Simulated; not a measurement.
# CuCO3: which magnetic order is lowest, part 2 of 2

Aim: find out whether CuCO3 carries moments, and which collinear order costs least.

Plane-wave spin-polarised DFT; first run at PBEsol with U = 6 eV on Cu d; each input names its own settings.

So far, largest site moment (μB): step 2 (order 1, typed as ferro +) 0.671; step 3 (start 2: antiferro q=(0,0,1/2) +−) 0.666; step 4 (run 3 (antiferro q=(0,1/2,1/2) +−)) 0.641.

In doubt: couplings from runs with rigid moments are approximate, which bears on exchange couplings and what follows from them.

## 5. Start 4: antiferro q=(1/2,1/2,1/2) +−

Level of this step: PBEsol with U = 6 eV on Cu d; plane-wave spin-polarised DFT, collinear, PAW, self-consistent single point; PAW set soft_1.

The density is converged from the given moments; the state reached depends on that start.

The shells start from the occupation matrices of the lowest run so far, in the hope that the orders share one orbital state.

This order needs a doubled cell of 10 atoms.

This run holds the same structure in another cell (a 4.641 → 9.283 Å, b 9.283 → 7.933 Å, α 35.9 → 48.2°, β 70.7 → 35.9°, γ 62.6 → 31.3°).

File input.yaml:

```yaml
crystal:
  lattice:
    - [7.932776, -4.821008, 0.0]
    - [7.932776, 0.0, 0.0]
    - [3.483316, -2.410504, 3.053562]
  atoms:
    - { symbol: Cu, position: [0.768947, 0.436546, 0.462106], spin: 1.0 }
    - { symbol: Cu, position: [0.268947, 0.436546, 0.462106], spin: -1.0 }
    - { symbol: C, position: [0.944706, 0.021464, 0.110588] }
    - { symbol: C, position: [0.444706, 0.021464, 0.110588] }
    - { symbol: O, position: [0.778824, 0.171647, 0.977615] }
    - { symbol: O, position: [0.278824, 0.171647, 0.977615] }
    - { symbol: O, position: [0.243561, 0.70691, 0.977615] }
    - { symbol: O, position: [0.743561, 0.70691, 0.977615] }
    - { symbol: O, position: [0.806461, 0.153434, 0.387078] }
    - { symbol: O, position: [0.306461, 0.153434, 0.387078] }
magnetization:
  spin_polarized: true
kpoints:
  mp_grid: { grid: [7, 7, 14] }
hamiltonian:
  xc: pbesol
  hubbard:
    occupation_matrices:
      a0_more:
        matrix:
          - [0.9944, -0.0014, 0.0, 0.003, 0.0]
          - [-0.0014, 0.9967, 0.0, 0.0013, 0.0]
          - [0.0, 0.0, 0.9897, 0.0, -0.0007]
          - [0.003, 0.0013, 0.0, 0.9949, 0.0]
          - [0.0, 0.0, -0.0007, 0.0, 0.9976]
      a0_less:
        matrix:
          - [0.9941, -0.0016, -0.0003, 0.0034, -0.0001]
          - [-0.0016, 0.997, -0.0002, 0.0015, -0.0001]
          - [-0.0003, -0.0002, 0.4172, 0.0004, -0.115]
          - [0.0034, 0.0015, 0.0004, 0.9946, 0.0001]
          - [-0.0001, -0.0001, -0.115, 0.0001, 0.9752]
    sites:
      - { site: 0, l: d, u_eff: 6.0, starting_ns: [{ spin: up, occupation_matrix: a0_more }, { spin: down, occupation_matrix: a0_less }] }
      - { site: 1, l: d, u_eff: 6.0, starting_ns: [{ spin: up, occupation_matrix: a0_less }, { spin: down, occupation_matrix: a0_more }] }
    projectors: ortho-atomic
  pseudopotentials: { kind: paw, paw: { folder: soft_1 }, xc_functional: pbe }
scf:
  occupations: { method: fermi_dirac, width: 0.05 }
  lower_state_search: "off"
checkpoint:
  write: ground.run
  compress: false
  write_wavefunctions: false
  write_every: 100000
```

Command:

```sh
$ dft run input.yaml --threads 4 --pin off --max-ram 8192MiB --backend cpu --events-out ev --progress --plain --runs-dir out
```

Numbers of over 12 decimals in the logs are rounded to 6 here.

What it wrote:

```text
[...]
Free energy (F): -17028.066065 eV
[...]
Internal energy: -17028.065543 eV  (E = F + TS)
E sigma→0 (E₀):  -17028.065804 eV
Entropy (-TS):   -0.000522 eV (-0.052 meV/atom)
Fermi energy:    4.524009 eV
[...]
--- Specified on-site occupations, and those of the state reported ---
  electrons in the specified blocks: 18.7028 specified, 18.6628 found
[...]
Occupation matrices written to <dir>
[key lines of the parts left out:]
SCF converged after 16 iterations
Magnetization: 0.0000 μB (41.0000 up, 41.0000 down)
```

Wall time 88 s (4 threads of Arm Neoverse V2, shared host); peak memory 2.7 GiB.

The run ends antiferromagnetic, with moments up to 0.667 μB, 0.436 meV an atom below the first run in free energy.

## 6. Run 5 (antiferro q=(0,1/2,0) +−)

To compare like with like, the orbital state of the lowest run so far is carried over.

The cell is doubled to 10 atoms to hold this order.

This run holds the same structure in another cell (a 9.283 → 4.641 Å, b 7.933 → 9.283 Å, c 5.222 → 3.092 Å, α 48.2 → 97.7°, β 35.9 → 97.7°, γ 31.3 → 62.6°).

input.yaml, the sections that differ from step 5:

```yaml
crystal:
  lattice:
    - [3.966388, -2.410504, 0.0]
    - [7.932776, 4.821008, 0.0]
    - [-0.483072, 0.0, 3.053562]
  atoms:
    - { symbol: Cu, position: [0.436546, 0.218273, 0.462106], spin: 1.0 }
    - { symbol: Cu, position: [0.436546, 0.718273, 0.462106], spin: -1.0 }
    - { symbol: C, position: [0.021464, 0.010732, 0.110588] }
    - { symbol: C, position: [0.021464, 0.510732, 0.110588] }
    - { symbol: O, position: [0.70691, 0.0858235, 0.977615] }
    - { symbol: O, position: [0.70691, 0.5858235, 0.977615] }
    - { symbol: O, position: [0.171647, 0.353455, 0.977615] }
    - { symbol: O, position: [0.171647, 0.853455, 0.977615] }
    - { symbol: O, position: [0.153434, 0.076717, 0.387078] }
    - { symbol: O, position: [0.153434, 0.576717, 0.387078] }
kpoints:
  mp_grid: { grid: [8, 4, 10] }
# magnetization, hamiltonian, scf, checkpoint: as in step 5
```

What it wrote:

```text
[...]
Crystal: 10 atoms, lattice volume = 116.780 Å³
Basis set: ecut = 420 eV, 2277 PW (Γ)
Bands: 52, of which v1, the nominal top of the filled ones, is band 41 counted from 1 (40 counted from 0)
Symmetry: 1 space group operations
[...]
k-points: 164 of 320 (time reversal used)
[...]
Starting moments: Σ|m| = 2 μB on 2 of 10 sites
[...]
Free energy (F): -17028.126010 eV
[...]
Internal energy: -17028.125938 eV  (E = F + TS)
E sigma→0 (E₀):  -17028.125974 eV
Entropy (-TS):   -0.000072 eV (-0.007 meV/atom)
Fermi energy:    4.585860 eV
[...]
--- Specified on-site occupations, and those of the state reported ---
  electrons in the specified blocks: 18.7028 specified, 18.6966 found
[...]
Occupation matrices written to <dir>
[key lines of the parts left out:]
SCF converged after 17 iterations
Magnetization: 0.0000 μB (41.0000 up, 41.0000 down)
```

The job ended after 46 s (4 threads; peak memory 1.5 GiB; 3 min of CPU time).

The run ends antiferromagnetic, with moments up to 0.645 μB, 6.43 meV an atom below the first run in free energy.

## 7. Start 6: antiferro q=(0,0,1/2) +−

An open shell under U can end in several orbital states, so this order is run again from the occupation matrices of the lowest run so far.

input.yaml, the sections that differ from step 6:

```yaml
crystal:
  lattice:
    - [3.966388, -2.410504, 0.0]
    - [3.966388, 2.410504, 0.0]
    - [-0.966144, 0.0, 6.107124]
  atoms:
    - { symbol: Cu, position: [0.436546, 0.436546, 0.231053], spin: 1.0 }
    - { symbol: Cu, position: [0.436546, 0.436546, 0.731053], spin: -1.0 }
    - { symbol: C, position: [0.021464, 0.021464, 0.055294] }
    - { symbol: C, position: [0.021464, 0.021464, 0.555294] }
    - { symbol: O, position: [0.70691, 0.171647, 0.4888075] }
    - { symbol: O, position: [0.70691, 0.171647, 0.9888075] }
    - { symbol: O, position: [0.171647, 0.70691, 0.4888075] }
    - { symbol: O, position: [0.171647, 0.70691, 0.9888075] }
    - { symbol: O, position: [0.153434, 0.153434, 0.193539] }
    - { symbol: O, position: [0.153434, 0.153434, 0.693539] }
kpoints:
  mp_grid: { grid: [8, 8, 5] }
# magnetization, hamiltonian, scf, checkpoint: as in step 6
```

What it wrote:

```text
[...]
Crystal: 10 atoms, lattice volume = 116.780 Å³
Basis set: ecut = 420 eV, 2261 PW (Γ)
Bands: 52, of which v1, the nominal top of the filled ones, is band 41 counted from 1 (40 counted from 0)
Symmetry: 1 space group operations
k-points: 162 of 320 (time reversal used)
[...]
Starting moments: Σ|m| = 2 μB on 2 of 10 sites
[...]
Free energy (F): -17028.065600 eV
[...]
Internal energy: -17028.065113 eV  (E = F + TS)
E sigma→0 (E₀):  -17028.065356 eV
Entropy (-TS):   -0.000488 eV (-0.049 meV/atom)
Fermi energy:    4.515582 eV
[...]
--- Specified on-site occupations, and those of the state reported ---
  electrons in the specified blocks: 18.7028 specified, 18.6629 found
[...]
Occupation matrices written to <dir>
[key lines of the parts left out:]
SCF converged after 18 iterations
Magnetization: -0.0000 μB (41.0000 up, 41.0000 down)
```

Wall time 99 s (4 threads); peak memory 1.7 GiB; 6.5 min of CPU time.

The run ends antiferromagnetic, with moments up to 0.666 μB, 0.389 meV an atom below the first run in free energy.

It ends on the same state as the earlier run of this order.

## 8. Start 7: ferro +

The same order again, its shells started from the orbital state of the lowest run.

File input.yaml:

```yaml
crystal:
  lattice:
    - [3.966388, -2.410504, 0.0]
    - [3.966388, 2.410504, 0.0]
    - [-0.483072, 0.0, 3.053562]
  atoms:
    - { symbol: Cu, position: [0.436546, 0.436546, 0.462106], spin: 1.0 }
    - { symbol: C, position: [0.021464, 0.021464, 0.110588] }
    - { symbol: O, position: [0.70691, 0.171647, 0.977615] }
    - { symbol: O, position: [0.171647, 0.70691, 0.977615] }
    - { symbol: O, position: [0.153434, 0.153434, 0.387078] }
magnetization:
  spin_polarized: true
kpoints:
  mp_grid: { grid: [8, 8, 10] }
hamiltonian:
  xc: pbesol
  hubbard:
    occupation_matrices:
      a0_more:
        matrix:
          - [0.9944, -0.0014, 0.0, 0.003, 0.0]
          - [-0.0014, 0.9967, 0.0, 0.0013, 0.0]
          - [0.0, 0.0, 0.9897, 0.0, -0.0007]
          - [0.003, 0.0013, 0.0, 0.9949, 0.0]
          - [0.0, 0.0, -0.0007, 0.0, 0.9976]
      a0_less:
        matrix:
          - [0.9941, -0.0016, -0.0003, 0.0034, -0.0001]
          - [-0.0016, 0.997, -0.0002, 0.0015, -0.0001]
          - [-0.0003, -0.0002, 0.4172, 0.0004, -0.115]
          - [0.0034, 0.0015, 0.0004, 0.9946, 0.0001]
          - [-0.0001, -0.0001, -0.115, 0.0001, 0.9752]
    sites:
      - { site: 0, l: d, u_eff: 6.0, starting_ns: [{ spin: up, occupation_matrix: a0_more }, { spin: down, occupation_matrix: a0_less }] }
    projectors: ortho-atomic
  pseudopotentials: { kind: paw, paw: { folder: soft_1 }, xc_functional: pbe }
scf:
  occupations: { method: fermi_dirac, width: 0.05 }
  lower_state_search: "off"
checkpoint:
  write: ground.run
  compress: false
  write_wavefunctions: false
  write_every: 100000
```

What it wrote:

```text
[...]
Crystal: 5 atoms, lattice volume = 58.390 Å³
Basis set: ecut = 420 eV, 1133 PW (Γ)
Bands: 26, of which v1, the nominal top of the filled ones, is band 21 counted from 1 (20 counted from 0)
Symmetry: 1 space group operations
k-points: 324 of 640 (time reversal used)
[...]
Starting moments: Σ|m| = 1 μB on 1 of 5 sites
[...]
Free energy (F): -8514.030853 eV
[...]
Internal energy: -8514.030398 eV  (E = F + TS)
E sigma→0 (E₀):  -8514.030626 eV
Entropy (-TS):   -0.000455 eV (-0.091 meV/atom)
Fermi energy:    4.493569 eV
[...]
--- Specified on-site occupations, and those of the state reported ---
  electrons in the specified blocks: 9.3514 specified, 9.3299 found
[...]
Occupation matrices written to <dir>
[key lines of the parts left out:]
SCF converged after 17 iterations
Magnetization: 0.9992 μB (20.9996 up, 20.0004 down)
```

Wall time 46 s (4 threads); peak memory 1.2 GiB.

The run ends ferromagnetic, with moments up to 0.671 μB.

It ends on the same state as the earlier run of this order.

## 9. The states side by side

Lowest of the starts tried; no proof of the ground state. Ranking, by row:

```
                 typed order        final state  order kept  energy over the lowest (meV an atom)  energy (meV a magnetic atom)  largest moment (μB)  net moment (μB a cell)  atoms
  antiferro q=(0,1/2,1/2) +-  antiferromagnetic         yes                                     0                             0                0.641                       0     10
    antiferro q=(0,1/2,0) +-  antiferromagnetic         yes                                 1.036                         5.179                0.645                       0     10
antiferro q=(1/2,1/2,1/2) +-  antiferromagnetic         yes                                  7.03                         35.15                0.667                       0     10
    antiferro q=(0,0,1/2) +-  antiferromagnetic         yes                                 7.077                         35.38                0.666                       0     10
                     ferro +      ferromagnetic         yes                                 7.466                         37.33                0.671                   0.999      5
```

## 10. Against a Heisenberg model

Couplings from a run on the lowest state (rigid moments), the nearest shells, then any above a tenth of the largest J:

```
 pair  distance (Å)  mean J (meV)  range within the shell (meV)
Cu–Cu          3.09         -2.01                             0
Cu–Cu          4.64        0.0341                             0
Cu–Cu          4.82         -6.98                             0
Cu–Cu          5.22        0.0522                             0
Cu–Cu          5.73         0.198                             0
Cu–Cu          5.91       0.00367                             0
Cu–Cu          6.18        0.0135                             0
Cu–Cu          7.22      -0.00294                             0
```

With E = −Σ J e·e over ordered pairs, summed pair by pair out to 11.82 Å, the orders cost (meV a magnetic atom):

```
                 typed order  self-consistent  from the couplings
  antiferro q=(0,1/2,1/2) +-              0.0                 0.0
    antiferro q=(0,1/2,0) +-              5.2                 9.9
antiferro q=(1/2,1/2,1/2) +-             35.2                29.4
    antiferro q=(0,0,1/2) +-             35.4                29.6
                     ferro +             37.3                36.0
```

## 11. What came out

```
lowest state found                : antiferromagnetic (typed antiferro q=(0,1/2,1/2) +−)
largest site moment in that state : 0.641 μB
net moment a cell in that state   : 0 μB
next state                        : antiferromagnetic, 5.18 meV a magnetic atom higher
```

In words: Of the runs that finished, the antiferromagnetic state from the start «antiferro q=(0,1/2,1/2) +−» lies lowest, with moments up to 0.641 μB, 5.2 meV a magnetic atom below the next, another antiferromagnetic state. The moments on Cu change by no more than 5 % between the orders, so they keep their size. The couplings rank the orders as the self-consistent runs do; the largest miss is 5.76 meV, on an order at 35.4 meV.

**Limits.** The k meshes of the cells are not all equivalent, which blurs small differences. Only 5 distinct end states were reached, which is no proof of the ground state: further patterns and wavevectors are not in the ranking. The cell is a computed entry of a database, at its computed volume; whether it is the phase that this substance takes at low temperature was not checked, so the results belong to this structure alone. The program's own search for lower states was off in the run that this rests on.

[Logs and program files are shortened in this print: banners, set-up blocks, solver, clock and traceback lines can be left out without a mark of their own.]

[Logs are printed without paths, hosts, clocks, repeated set-up lines and the standing remarks that a program may print on its own settings, such as how far it seeks lower states.]

[Hosts, paths, dates, database ids (printed as entryN), source tags and the programs' standing remarks are cut or masked in the printed files.]

[Where a cell is said to come from a database of computed structures, the database is the Materials Project.]
